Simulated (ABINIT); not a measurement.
# Quasiparticle gap of TePb (Fm-3m) in ABINIT, part 2 of 3

Wanted: ground state, empty states, screening and self-energy for TePb (Fm-3m).

ABINIT 10.8.3; LDA and many-body steps on it, plane waves. Known limits of the many-body steps: not at the basis limit; model gap, bands may invert with spin-orbit coupling; mesh may overstate the screening; no spin-orbit coupling; coarse k mesh.

So far. Step 2 (Ground state): The gap is direct, at (0.500, 0.000, 0.000).

### 3. Bands along the symmetry lines

Level of this step: DFT, LDA, plane waves, norm-conserving pseudopotentials (ABINIT).

The cheap functional maps the bands first; the places of the edges decide which points the dearer methods must see.

Contents of run.abi:

```
acell 3*1.0 Angstrom
rprim 
  -0.000000000000 3.231000000000 3.231000000000
  3.231000000000 0.000000000000 3.231000000000
  3.231000000000 3.231000000000 0.000000000000
ntypat 2
znucl 52 82
natom 2
typat 1 2
xred 
  0.500000000000 0.500000000000 0.500000000000
  0.000000000000 -0.000000000000 -0.000000000000
pp_dirpath "pseudos"
pseudos "Te.upf, Pb.upf"
ecut 39
iscf -2
irdden 1
kptopt 0
nkpt 50
kpt 
  0.00000000 0.00000000 0.00000000
  0.06250000 0.00000000 0.06250000
  0.12500000 0.00000000 0.12500000
  0.18750000 0.00000000 0.18750000
  0.25000000 0.00000000 0.25000000
  0.31250000 0.00000000 0.31250000
  0.37500000 0.00000000 0.37500000
  0.43750000 0.00000000 0.43750000
  0.50000000 0.00000000 0.50000000
  0.51562500 0.03125000 0.51562500
  0.53125000 0.06250000 0.53125000
  0.54687500 0.09375000 0.54687500
  0.56250000 0.12500000 0.56250000
  0.57812500 0.15625000 0.57812500
  0.59375000 0.18750000 0.59375000
  0.60937500 0.21875000 0.60937500
  0.62500000 0.25000000 0.62500000
  0.37500000 0.37500000 0.75000000
  0.32812500 0.32812500 0.65625000
  0.28125000 0.28125000 0.56250000
  0.23437500 0.23437500 0.46875000
  0.18750000 0.18750000 0.37500000
  0.14062500 0.14062500 0.28125000
  0.09375000 0.09375000 0.18750000
  0.04687500 0.04687500 0.09375000
  0.00000000 0.00000000 0.00000000
  0.06250000 0.06250000 0.06250000
  0.12500000 0.12500000 0.12500000
  0.18750000 0.18750000 0.18750000
  0.25000000 0.25000000 0.25000000
  0.31250000 0.31250000 0.31250000
  0.37500000 0.37500000 0.37500000
  0.43750000 0.43750000 0.43750000
  0.50000000 0.50000000 0.50000000
  0.50000000 0.46875000 0.53125000
  0.50000000 0.43750000 0.56250000
  0.50000000 0.40625000 0.59375000
  0.50000000 0.37500000 0.62500000
  0.50000000 0.34375000 0.65625000
  0.50000000 0.31250000 0.68750000
  0.50000000 0.28125000 0.71875000
  0.50000000 0.25000000 0.75000000
  0.50000000 0.21875000 0.71875000
  0.50000000 0.18750000 0.68750000
  0.50000000 0.15625000 0.65625000
  0.50000000 0.12500000 0.62500000
  0.50000000 0.09375000 0.59375000
  0.50000000 0.06250000 0.56250000
  0.50000000 0.03125000 0.53125000
  0.50000000 0.00000000 0.50000000
istwfk *1
nband 30
nbdbuf 2
tolwfr 1e-08
nstep 40
prtwf 0
prtvol 0
indata_prefix "in"
outdata_prefix "out"
tmpdata_prefix "tmp"
```

Launch:

```
> OMP_NUM_THREADS=1 mpirun -n 8 abinit run.abi > log
```

Numbers of over 12 decimals in the logs are rounded to 6 here.

What it wrote:

```text
.Version 10.8.3 of ABINIT. v10.8.2 released Aug 2026.

 Symmetries : space group Fm -3 m (#225); Bravais cF (face-center cubic)
[... echo of the input left out ...]
== DATASET  1 ==================================================================
-   mpi_nproc: 8, omp_nthreads: 1 (-1 if OMP is not activated)

--- !DatasetInfo
iteration_state: {dtset: 1, }
dimensions: {natom: 2, nkpt: 50, mband: 30, nsppol: 1, nspinor: 1, nspden: 1, mpw: 5346, }
cutoff_energies: {ecut:  39.0, pawecutdg:  -1.0, }
electrons: {nelect:   4.60000000E+01, charge:   0.00000000E+00, occopt:   1.00000000E+00, tsmear:   1.00000000E-02, }

 Real(R)+Recip(G) space primitive vectors, cartesian coordinates (Bohr,Bohr^-1):
 R(1)=  0.0000000  6.1057051  6.1057051  G(1)= -0.0818906  0.0818906  0.0818906
 R(2)=  6.1057051  0.0000000  6.1057051  G(2)=  0.0818906 -0.0818906  0.0818906
 R(3)=  6.1057051  6.1057051  0.0000000  G(3)=  0.0818906  0.0818906 -0.0818906
 Unit cell volume ucvol=  4.5523692E+02 bohr^3
 Angles (23,13,12)=  6.00000000E+01  6.00000000E+01  6.00000000E+01 degrees

 getcut: wavevector=  0.0000  0.0000  0.0000  ngfft=  50  50  50
         ecut(hartree)=     39.000   => boxcut(ratio)=   2.06061

--- Pseudopotential description ------------------------------------------------
- Te Generated using ONCVPSP code by D. R. Hamann
- 52.00000  24.00000  180309                  znucl, zion, pspdat
12 -1012 2 -1 1278                            pspcod,pspxc,lmax,lloc,mmax
     nproj     2     2     2
  pspatm : epsatm=   29.40961451
         --- l  ekb(1:nproj) -->
             0    9.069423   -0.372756
             1    3.178208   -0.775889
             2   -3.464597   -1.010459
 pspatm: atomic psp has been read  and splines computed

- Pb Generated using ONCVPSP code by D. R. Hamann
- 82.00000  22.00000  180309                  znucl, zion, pspdat
12 -1012 2 -1 1638                            pspcod,pspxc,lmax,lloc,mmax
     nproj     2     2     2
  pspatm : epsatm=   27.30978712
         --- l  ekb(1:nproj) -->
[...]
pspatm: atomic psp has been read  and splines computed

--------------------------------------------------------------------------------

================================================================================
 prteigrs : about to open file out_EIG
 Non-SCF case, kpt    1 (  0.00000  0.00000  0.00000), residuals and eigenvalues=
  3.68E-09  5.62E-09  1.06E-09  1.59E-09  4.72E-09  3.18E-09  7.20E-09  6.16E-09
  1.89E-09  3.42E-09  9.95E-10  1.42E-09  2.94E-09  1.43E-09  3.32E-09  2.23E-09
  5.45E-09  6.95E-09  2.32E-09  3.32E-09  1.94E-09  4.87E-09  7.10E-09  4.79E-09
  7.22E-09  2.63E-09  2.88E-09  1.93E-09  5.38E-08  5.52E-06
 -5.5689E+00 -4.8815E+00 -3.7383E+00 -3.7383E+00 -3.7383E+00 -2.7333E+00
 -2.7333E+00 -2.7333E+00 -1.0727E+00 -1.0727E+00 -1.0724E+00 -1.0724E+00
[...]
Non-SCF case, kpt    2 (  0.06250  0.00000  0.06250), residuals and eigenvalues=
[...]
Non-SCF case, kpt    3 (  0.12500  0.00000  0.12500), residuals and eigenvalues=
[...]
Non-SCF case, kpt   49 (  0.50000  0.03125  0.53125), residuals and eigenvalues=
[...]
Non-SCF case, kpt   50 (  0.50000  0.00000  0.50000), residuals and eigenvalues=
[...]
--- !ResultsGS
iteration_state: {dtset: 1, }
comment   : Summary of ground state results
lattice_vectors:
- [ -0.0000000,   6.1057051,   6.1057051, ]
- [  6.1057051,   0.0000000,   6.1057051, ]
- [  6.1057051,   6.1057051,   0.0000000, ]
lattice_lengths: [   8.63477,    8.63477,    8.63477, ]
lattice_angles: [ 60.000,  60.000,  60.000, ] # degrees, (23, 13, 12)
lattice_volume:   4.5523692E+02
convergence: {deltae:  0.000E+00, res2:  0.000E+00, residm:  9.996E-09, diffor:  0.000E+00, }
etotal    :  -4.90692889E+02
entropy   :   0.00000000E+00
fermie    :   2.51159655E-01
cartesian_stress_tensor: null
pressure_GPa: null
xred      :
- [  5.0000E-01,   5.0000E-01,   5.0000E-01, Te]
- [  0.0000E+00,   0.0000E+00,   0.0000E+00, Pb]
cartesian_forces: null
force_length_stats: {min: null, max: null, mean: null, }

 Integrated electronic density in atomic spheres:
 ------------------------------------------------
 Atom  Sphere_radius  Integrated_density
[...]
================================================================================

 ----iterations are completed or convergence reached----

 Mean square residual over all n,k,spin=   44.306E-10; max=  99.956E-10
 reduced coordinates (array xred) for    2 atoms
       0.500000000000      0.500000000000      0.500000000000
       0.000000000000      0.000000000000      0.000000000000

 cartesian coordinates (angstrom) at end:
    1      3.231000     3.231000     3.231000
    2      0.000000     0.000000     0.000000
 length scales=  1.889726125908  1.889726125908  1.889726125908 bohr
              =  1.000000000000  1.000000000000  1.000000000000 angstroms
 prteigrs : about to open file out_EIG
 Eigenvalues (hartree) for nkpt=  50  k points:
 kpt#   1, nband= 30, wtk=  1.00000, kpt=  0.0000  0.0000  0.0000 (reduced coord)
[...]
kpt#   2, nband= 30, wtk=  1.00000, kpt=  0.0625  0.0000  0.0625 (reduced coord)
[...]
kpt#   3, nband= 30, wtk=  1.00000, kpt=  0.1250  0.0000  0.1250 (reduced coord)
[...]
kpt#  49, nband= 30, wtk=  1.00000, kpt=  0.5000  0.0313  0.5313 (reduced coord)
[...]
0.44413    0.45056    0.49309    0.63589    0.64673    0.65776
 kpt#  50, nband= 30, wtk=  1.00000, kpt=  0.5000  0.0000  0.5000 (reduced coord)
[...]
-1.07299   -1.07298   -1.07278   -1.07278   -1.07272   -0.36141   -0.35890   -0.35860
  -0.35755   -0.35755   -0.13061   -0.02042    0.08662    0.14929    0.14929    0.37300
   0.44986    0.44986    0.49407    0.63297    0.65411    0.65714

== END DATASET(S) ==============================================================
================================================================================

 -outvars: echo values of variables after computation  --------
            nband          30
             nkpt          50
          spgroup         225
 [... the other variables as echoed above ...]

 Calculation completed.
```

Run time: 24 s. Hardware: 8 MPI ranks of Arm Neoverse V1, shared host; peak memory 0.79 GiB; 3.1 min of CPU time.

This step gave:

- gap: 0.6539 eV
- k of the valence top: 0.5, 0.5, 0.5
- k of the conduction bottom: 0.5, 0.5, 0.5
- least direct gap: 0.6539 eV

The gap is 0.654 eV, as in the run before at this level.

Electronic bands along the path, in eV, zero at the top of the highest filled band:

| point | band 20 | band 21 | band 22 | band 23 | band 24 | band 25 | band 26 | band 27 |
| --- | --- | --- | --- | --- | --- | --- | --- | --- |
| Γ | -5.73 | -1.31 | -1.31 | -1.31 | 4.02 | 4.02 | 4.02 | 5.87 |
| halfway | -6.95 | -2.12 | -2.12 | -1.39 | 2.54 | 4.09 | 4.45 | 4.45 |
| X | -7.39 | -4.48 | -2.77 | -2.77 | 3.32 | 5.41 | 5.41 | 6.61 |
| halfway | -7.61 | -4.38 | -2.64 | -2.57 | 3.62 | 4.86 | 4.99 | 6.41 |
| U | -8.04 | -4.09 | -2.27 | -2.07 | 3.54 | 3.75 | 5.14 | 5.88 |
| jump to K | -8.04 | -4.09 | -2.27 | -2.07 | 3.54 | 3.75 | 5.14 | 5.88 |
| halfway | -7.40 | -2.44 | -0.71 | -0.12 | 1.26 | 1.60 | 4.21 | 6.12 |
| Γ | -5.73 | -1.31 | -1.31 | -1.31 | 4.02 | 4.02 | 4.02 | 5.87 |
| halfway | -7.10 | -1.14 | -1.14 | -0.66 | 2.06 | 2.42 | 2.42 | 5.96 |
| L | -8.65 | -0.84 | -0.84 | 0.00 | 0.65 | 1.24 | 1.24 | 8.35 |
| halfway | -8.39 | -2.75 | -2.55 | -0.43 | 1.28 | 3.53 | 3.99 | 6.86 |
| W | -8.06 | -3.76 | -3.76 | -0.33 | 1.61 | 5.21 | 5.21 | 6.82 |
| halfway | -7.75 | -4.29 | -3.11 | -1.83 | 3.63 | 3.93 | 5.72 | 6.21 |
| X | -7.39 | -4.48 | -2.77 | -2.77 | 3.32 | 5.41 | 5.41 | 6.61 |

The electronic bands as a text plot (rows in eV, shown from -8.0 to 5.9 only):

```
    5.6 |++        +++     +     +++++++++++               ++++++
    5.0 |  ++   +++   +++++ ++                          ++++   ++
    4.4 |    +++        +     +++                      +    + +
    3.9 |++++ ++++     ++++      ++++++++             +      ++
    3.3 | +       +++++   +              ++          ++        ++
    2.7 |     ++           +       ++      ++        +
    2.1 |  ++               ++   ++         +++     +      ++
    1.5 |    +                +++++          ++++ ++  +++++
    1.0 |                                      +++++++
    0.4 |                                        +
   -0.2 |    *                *****          **************
   -0.8 |  **               *********      *********       **
   -1.4 |**** **           ***     **********     ***
   -1.9 |    ***          **     **                 **       **
   -2.5 |       ***********     *                    **        **
   -3.1 |                   ****                       *     ***
   -3.7 |         *        *                            *****
   -4.2 |          ********                                 *****
   -4.8 |
   -5.4 |
   -6.0 |****                        ******
   -6.6 |    *                     **      *
   -7.1 |     ********          ***         *                   *
   -7.7 |             ****    **             **             ****
         Γ           X  U|K            Γ         L        W     X
```

### 4. Empty states on the mesh, 4×4×4 mesh, 54 bands

The sums over transitions need many empty states on a uniform mesh; this step solves for them.

Contents of run.abi:

```
acell 3*1.0 Angstrom
rprim 
  -0.000000000000 3.231000000000 3.231000000000
  3.231000000000 0.000000000000 3.231000000000
  3.231000000000 3.231000000000 0.000000000000
ntypat 2
znucl 52 82
natom 2
typat 1 2
xred 
  0.500000000000 0.500000000000 0.500000000000
  0.000000000000 -0.000000000000 -0.000000000000
pp_dirpath "pseudos"
pseudos "Te.upf, Pb.upf"
ecut 39
ngkpt 4 4 4
nshiftk 1
shiftk 0 0 0
kptopt 1
chksymbreak 0
iscf -2
irdden 1
istwfk *1
nband 54
nbdbuf 4
tolwfr 1e-09
nstep 60
prtvol 0
indata_prefix "in"
outdata_prefix "out"
tmpdata_prefix "tmp"
```

What it wrote:

```text
.Version 10.8.3 of ABINIT. v10.8.2 released Aug 2026.

 Symmetries : space group Fm -3 m (#225); Bravais cF (face-center cubic)
[... echo of the input left out ...]
== DATASET  1 ==================================================================
-   mpi_nproc: 8, omp_nthreads: 1 (-1 if OMP is not activated)

--- !DatasetInfo
iteration_state: {dtset: 1, }
dimensions: {natom: 2, nkpt: 8, mband: 54, nsppol: 1, nspinor: 1, nspden: 1, mpw: 5346, }
cutoff_energies: {ecut:  39.0, pawecutdg:  -1.0, }
electrons: {nelect:   4.60000000E+01, charge:   0.00000000E+00, occopt:   1.00000000E+00, tsmear:   1.00000000E-02, }

 Real(R)+Recip(G) space primitive vectors, cartesian coordinates (Bohr,Bohr^-1):
 R(1)=  0.0000000  6.1057051  6.1057051  G(1)= -0.0818906  0.0818906  0.0818906
 R(2)=  6.1057051  0.0000000  6.1057051  G(2)=  0.0818906 -0.0818906  0.0818906
 R(3)=  6.1057051  6.1057051  0.0000000  G(3)=  0.0818906  0.0818906 -0.0818906
 Unit cell volume ucvol=  4.5523692E+02 bohr^3
 Angles (23,13,12)=  6.00000000E+01  6.00000000E+01  6.00000000E+01 degrees

 getcut: wavevector=  0.0000  0.0000  0.0000  ngfft=  50  50  50
         ecut(hartree)=     39.000   => boxcut(ratio)=   2.06061

--- Pseudopotential description ------------------------------------------------
- Te Generated using ONCVPSP code by D. R. Hamann
- 52.00000  24.00000  180309                  znucl, zion, pspdat
12 -1012 2 -1 1278                            pspcod,pspxc,lmax,lloc,mmax
     nproj     2     2     2
  pspatm : epsatm=   29.40961451
         --- l  ekb(1:nproj) -->
             0    9.069423   -0.372756
             1    3.178208   -0.775889
             2   -3.464597   -1.010459
 pspatm: atomic psp has been read  and splines computed

- Pb Generated using ONCVPSP code by D. R. Hamann
- 82.00000  22.00000  180309                  znucl, zion, pspdat
12 -1012 2 -1 1638                            pspcod,pspxc,lmax,lloc,mmax
     nproj     2     2     2
  pspatm : epsatm=   27.30978712
         --- l  ekb(1:nproj) -->
[...]
pspatm: atomic psp has been read  and splines computed

--------------------------------------------------------------------------------

================================================================================
 prteigrs : about to open file out_EIG
 Non-SCF case, kpt    1 (  0.00000  0.00000  0.00000), residuals and eigenvalues=
  9.62E-10  4.68E-10  7.55E-10  4.68E-10  5.07E-10  1.61E-10  6.19E-10  7.28E-10
  2.02E-10  3.43E-10  2.85E-10  4.57E-10  5.53E-10  1.28E-10  5.67E-10  1.46E-10
  2.15E-10  5.75E-10  3.98E-10  9.86E-10  1.92E-10  2.75E-10  8.13E-10  2.46E-10
[...]
5.17E-10  7.58E-10  4.77E-10  2.17E-09  1.73E-05  6.67E-04
 -5.5689E+00 -4.8815E+00 -3.7383E+00 -3.7383E+00 -3.7383E+00 -2.7333E+00
 -2.7333E+00 -2.7333E+00 -1.0727E+00 -1.0727E+00 -1.0724E+00 -1.0724E+00
[...]
1.2205E+00  1.2205E+00  1.2205E+00  1.2224E+00  1.3328E+00  1.4068E+00
 prteigrs : prtvol=0 or 1, do not print more k-points.

--- !ResultsGS
iteration_state: {dtset: 1, }
comment   : Summary of ground state results
lattice_vectors:
- [ -0.0000000,   6.1057051,   6.1057051, ]
- [  6.1057051,   0.0000000,   6.1057051, ]
- [  6.1057051,   6.1057051,   0.0000000, ]
lattice_lengths: [   8.63477,    8.63477,    8.63477, ]
lattice_angles: [ 60.000,  60.000,  60.000, ] # degrees, (23, 13, 12)
lattice_volume:   4.5523692E+02
convergence: {deltae:  0.000E+00, res2:  0.000E+00, residm:  9.961E-10, diffor:  0.000E+00, }
etotal    :  -4.90692889E+02
entropy   :   0.00000000E+00
fermie    :   2.51159655E-01
cartesian_stress_tensor: null
pressure_GPa: null
xred      :
- [  5.0000E-01,   5.0000E-01,   5.0000E-01, Te]
- [  0.0000E+00,   0.0000E+00,   0.0000E+00, Pb]
cartesian_forces: null
force_length_stats: {min: null, max: null, mean: null, }

 Integrated electronic density in atomic spheres:
 ------------------------------------------------
 Atom  Sphere_radius  Integrated_density
[...]
================================================================================

 ----iterations are completed or convergence reached----

 Mean square residual over all n,k,spin=   49.503E-11; max=  99.614E-11
 reduced coordinates (array xred) for    2 atoms
       0.500000000000      0.500000000000      0.500000000000
       0.000000000000      0.000000000000      0.000000000000

 cartesian coordinates (angstrom) at end:
    1      3.231000     3.231000     3.231000
    2      0.000000     0.000000     0.000000
 length scales=  1.889726125908  1.889726125908  1.889726125908 bohr
              =  1.000000000000  1.000000000000  1.000000000000 angstroms
 prteigrs : about to open file out_EIG
 Eigenvalues (hartree) for nkpt=   8  k points:
 kpt#   1, nband= 54, wtk=  0.01563, kpt=  0.0000  0.0000  0.0000 (reduced coord)
[...]
0.55079    0.92971    0.92971    0.92971    0.96263    0.96263    0.96263    1.04480
   1.04480    1.04480    1.06813    1.06813    1.14228    1.14228    1.14228    1.19187
   1.22053    1.22053    1.22053    1.22239    1.33277    1.40676
 prteigrs : prtvol=0 or 1, do not print more k-points.

== END DATASET(S) ==============================================================
================================================================================

 -outvars: echo values of variables after computation  --------
            nband          54
             nkpt           8
          spgroup         225
 [... the other variables as echoed above ...]

 Calculation completed.
```

Run time: 9.6 s. Hardware: 8 MPI ranks; peak memory 0.71 GiB; 76 s of CPU time.

Numbers from this step:

```
gap                                                           : 0.6539 eV
k of the valence top                                          : 0.5, 0, 0
k of the conduction bottom                                    : 0.5, 0, 0
least direct gap                                              : 0.6539 eV
k points computed                                             : 8
lowest point of the top converged band, above the valence top : 24.98 eV
```

On this mesh the gap is 0.654 eV.

(Continued in part 3 of 3.)

[Paths, hosts, dates, memory and timing lines, banners, echoed tables and standing remarks are left out of the program output.]

[Logs are printed without paths, hosts, clocks, repeated set-up lines and the standing remarks that a program may print on its own settings, such as how far it seeks lower states.]

[Runs of the session that timed out or met a known fault of the program may be left out.]

[Hosts, paths, dates, database ids (printed as entryN), source tags and the programs' standing remarks are cut or masked in the printed files.]

[G0W0 gaps are taken among the corrected bands and points alone; a level outside them can change the order at an edge.]

[Where the unnamed code stands beside ABINIT at settings called matched, ABINIT's density can come from a denser mesh and the files from another edition; pairs whose starting gaps differed by over 0.03 eV were left out, so agreement reads better than it is.]
